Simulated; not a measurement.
# CaS (Oldhamite, Fm-3m): from the cell to its phonons, part 3 of 3

How does CaS (Oldhamite, Fm-3m) vibrate, and is this structure a minimum?

DFT PBE, scalar-relativistic, plane waves, PAW; PAW set soft_1.

So far, highest frequency on the path or at a solved wavevector (cm⁻¹): step 5 (response at finite wavevector) 336. The relaxed cell has a = 5.712 Å (conventional setting).

The database entry behind the starting cell differs from later determinations by our own check (0.1 to 0.3 % short, probably kX units), so it need not match the best structure at ambient conditions.

### 6. Finite displacements in a supercell

Finite displacements in a 2×2×2 supercell give force constants from forces alone. They are exact at the wavevectors that the supercell holds, where they check the linear-response result.

input.yaml

```yaml
crystal:
  lattice:
    - [0.0, 2.8559400276, 2.8559400276]
    - [2.8559400276, 0.0, 2.8559400276]
    - [2.8559400276, 2.8559400276, 0.0]
  atoms:
    - { symbol: Ca, position: [0.0, 0.0, 0.0] }
    - { symbol: S, position: [0.5, 0.5, 0.5] }
kpoints:
  mp_grid: { grid: [8, 8, 8] }
hamiltonian:
  xc: pbe
  pseudopotentials: { kind: paw, paw: { folder: soft_1 } }
scf:
  occupations: { method: fixed }
output:
  eigenvalues: true
phonons:
  method: fd
  supercell: [2, 2, 2]
  temperatures: { t_max: 1000, t_step: 50 }
  qpath:
    path:
      - [[0.0, 0.0, 0.0], [0.5, 0.0, 0.5], [0.625, 0.25, 0.625]]
      - [[0.375, 0.375, 0.75], [0.0, 0.0, 0.0], [0.5, 0.5, 0.5], [0.5, 0.25, 0.75], [0.5, 0.0, 0.5]]
    npoints: 10
  non_analytic_term:
    high_frequency_dielectric_tensor: [[4.9868, 0.0, 0.0], [0.0, 4.9868, 0.0], [0.0, 0.0, 4.9868]]
    born_effective_charges:
      - { species: Ca, tensor: [[2.365, 0.0, 0.0], [0.0, 2.365, 0.0], [0.0, 0.0, 2.365]] }
      - { species: S, tensor: [[-2.365, 0.0, 0.0], [0.0, -2.365, 0.0], [0.0, 0.0, -2.365]] }
    source: "zone-centre run at this cell"
```

The run is started by

```console
$ dft run input.yaml --threads 4 --pin off --max-ram 10240MiB --backend cpu --events-out ev --progress --plain --runs-dir out
```

Numbers of over 12 decimals in the logs are rounded to 6 here.

The program printed:

```text
[...]
Crystal: 16 atoms, lattice volume = 372.707 Å³
Basis set: ecut = 420 eV, 7391 PW (Γ), exchange–correlation on 108×108×108 points (8 copies of the dense FFT grid, shifted against one another)
Bands: 80, of which v1, the nominal top of the filled ones, is band 64 counted from 1 (63 counted from 0)
Symmetry: 384 space group operations
k-points: 8 of 64
[...]
SCF iter   1: F=—  HF=-21786.112955 eV  |F-HF|=—  |Δ(HF+E_count)|=         —  Δρ=3.18e-8  dr2=4.76e-12  ethr=1.00e-12  ⟨swp⟩=3.0  Hψ=1611  notcnv=0  defer=10
[...]
SCF iter   2: F=-21786.112955 eV  HF=-21786.112955 eV  |F-HF|=7.28e-12  |Δ(HF+E_count)|=    0.00e0  Δρ=1.24e-8  dr2=8.42e-13  ethr=1.00e-12  ⟨swp⟩=5.9  Hψ=1853  notcnv=0
SCF 1 converged in 2 iterations: F = -21786.112955 eV  dr2 = 8.42e-13
[...]
Symmetry: 8 space group operations
k-points: 13 of 64 (time reversal used)
[...]
SCF iter   7: F=-21786.112940 eV  HF=-21786.112940 eV  |F-HF|=0.00e0  |Δ(HF+E_count)|=  1.09e-11  Δρ=1.97e-8  dr2=1.77e-12  ethr=1.00e-12  ⟨swp⟩=6.0  Hψ=4290  notcnv=0
SCF 2 converged in 7 iterations: F = -21786.112940 eV  dr2 = 1.77e-12
[...]
SCF iter   7: F=-21786.112940 eV  HF=-21786.112940 eV  |F-HF|=3.64e-12  |Δ(HF+E_count)|=  3.64e-12  Δρ=1.55e-8  dr2=9.63e-13  ethr=1.00e-12  ⟨swp⟩=6.0  Hψ=4238  notcnv=0
SCF 3 converged in 7 iterations: F = -21786.112940 eV  dr2 = 9.63e-13
[...]
SCF converged after 2 iterations
Free energy (F): -21786.112955 eV
[...]
Internal energy: -21786.112955 eV  (E = F + TS)
E sigma→0 (E₀):  -21786.112955 eV
Fermi energy:    5.892362 eV
[...]
--- Band table (eV; the first three rows and the last of 8) ---
  k-point 0: bands = [... 60 lower, 5.0924, 5.8924, 5.8924, 5.8924, 8.2730, 8.2730, 8.2730, 9.9906, ... 12 higher]
  k-point 1: bands = [... 60 lower, 5.0388, 5.2392, 5.6724, 5.6724, 8.7225, 8.7225, 8.7225, 10.0422, ... 12 higher]
  k-point 2: bands = [... 60 lower, 5.2378, 5.2378, 5.2378, 5.2378, 9.7099, 9.7099, 9.7099, 9.7099, ... 12 higher]
  k-point 7: bands = [... 60 lower, 5.0593, 5.0593, 5.0593, 5.0593, 9.7010, 9.7010, 9.7010, 9.7010, ... 12 higher]
--- Phonons: 2 displaced members + reference (amplitude 0.0025 Å, Σ member SCF iterations 14) ---
  symmetry images taken by strict's conditions (phonons.symmetry_images: auto; settled by no image being taken that strict refuses)
  ASR residual: 1.754e-4 → 0.000e0 eV/Å²; symmetrization residual: 6.896e-5 eV/Å²
  largest component of a force at the reference: 1.4e-28 eV/Å
  ASR residual per site (eV/Å²): 5.60e-5 1.75e-4
  Γ frequencies (cm⁻¹): 0.00 0.00 0.00 214.74 214.74 214.74
[...]
```

Wall time 18 s (4 threads of Arm Neoverse V1, shared host); peak memory 1 GiB.

Numbers from this step:

- atoms in the supercell: 16
- sum-rule residual before enforcement: 1.75e-4 eV/Å²

Interpolated from a 2×2×2 supercell, rough between the solved points, with the LO-TO term (at Γ the limit along the path; where Γ stands inside the path, tables give the limit on arrival). The phonon branches at the labelled points (cm⁻¹):

```csv
point,branch 1,branch 2,branch 3,branch 4,branch 5,branch 6
Γ,0,0,0,215,215,336
halfway,98,98,173,224,224,278
X,120,120,179,223,223,243
halfway,122,139,177,220,226,242
U,128,170,181,211,229,241
jump to K,128,170,181,211,229,241
halfway,114,125,176,189,229,298
Γ,0,0,0,215,215,336
halfway,103,103,156,205,205,320
L,154,154,189,189,260,269
halfway,144,154,202,206,243,244
W,158,158,178,201,237,237
halfway,133,145,174,217,228,241
X,120,120,179,223,223,243
```

The phonon branches as a text plot (rows in cm⁻¹):

```
    329 |***                      **********
    315 |   *                    *          **
    301 |    **                 *             *
    287 |                      *               **
    273 |      *                                 **
    259 |       *            **                  ****
    245 |        ************                   *    ***   ******
    231 |      *****   ***********             *       *********
    217 |******     ******* ***   *********                 *****
    203 |        ***       *   * ****      ****     ********
    189 |       *   *       *****            * ******    *
    175 |      *     ******     *                         *******
    161 |               *  **               *    ***  *******
    147 |    **             ***  *             ** *******  ***
    133 |              * ***   *           *  *              **
    119 |   *    ********       * **         *                 **
    105 |      **                *          *
     91 |    **                  *        **
     77 |  *                      ***
     63 |   *                            **
     49 |  *                        *    *
     35 | *                          *  *
     21 | *                          *  *
      7 |*                            **
         Γ           X  U|K            Γ         L        W     X
```

Tetrahedra on a 20×20×20 mesh, mean over bins of 5 cm-1. Interpolated from a 2×2×2 supercell, rough between the solved points. The phonon density of states by wavenumber; read off at these points:

wavenumber (cm⁻¹), phonon density of states (1/cm⁻¹/cell) and a bar:
```
        2     0.0000 
       12     0.0000 
       28     0.0003 
       38     0.0006 
       48     0.0011 #
       62     0.0021 #
       72     0.0030 #
       82     0.0043 ##
       92     0.0061 ###
      108     0.0109 #####
      118     0.0200 #########
      128     0.0324 ###############
      142     0.0533 #########################
      152     0.0404 ###################
      162     0.0199 #########
      178     0.0175 ########
      188     0.0570 ##########################
      198     0.0367 #################
      212     0.0491 #######################
      222     0.0650 ##############################
      232     0.0597 ############################
      248     0.0168 ########
      258     0.0111 #####
      268     0.0102 #####
      278     0.0086 ####
      292     0.0070 ###
      302     0.0059 ###
      312     0.0049 ##
      328     0.0028 #
      338     0.0000
```

At Γ the two methods differ by at most 0.0 cm⁻¹.

### 7. What came out

| Quantity | Value |
| --- | --- |
| space group after relaxation (within 0.01 Å) | Fm-3m |
| volume per atom | 23.3 Å³ |
| gap on the k-mesh | 2.38 eV |
| highest optical mode at the zone centre (no LO-TO term) | 215 cm⁻¹ |
| top of the zone-centre spectrum with the field | 336 cm⁻¹ |
| lowest optical zone-centre mode | 215 cm⁻¹ |
| mean high-frequency dielectric constant | 4.99 |
| mean static dielectric constant | 12.2 |
| largest Born charge (third of the trace) | 2.37 e |
| lowest mode on the q mesh (acoustic modes at Γ apart) | 88.9 cm⁻¹ |
| highest frequency on the path or at a solved wavevector | 336 cm⁻¹ |
| zero-point energy per atom | 35.7 meV |
| heat capacity at 300 K | 23.1 J/(mol atoms K) |
| vibrational entropy at 300 K | 29.1 J/(mol atoms K) |
| Debye temperature (second moment) | 370 K |
| imaginary modes on the 4×4×4 q mesh | none |

In words: The structure is a minimum as far as tested: no mode is imaginary at the 8 irreducible wavevectors of the 4×4×4 mesh, and the softest away from the acoustic zeros lies at 89 cm⁻¹. Without the field, the optical modes at Γ form one degenerate level at 215 cm⁻¹. With the macroscopic field of the longitudinal modes the top of the zone-centre spectrum lies at 336 cm⁻¹, against 215 cm⁻¹ without it. Lattice motion raises the mean dielectric constant from 4.987 to 12.18. The strongest infrared line is at 215 cm⁻¹. Finite displacements and linear response differ by 0.0 cm⁻¹ in the highest zone-centre mode. These are harmonic frequencies at zero temperature: anharmonic shifts, linewidths and thermal expansion are left out.

[Logs are printed without paths, hosts, clocks, repeated set-up lines and the standing remarks that a program may print on its own settings, such as how far it seeks lower states.]

[Hosts, paths, dates, database ids (printed as entryN), source tags and the programs' standing remarks are cut or masked in the printed files.]
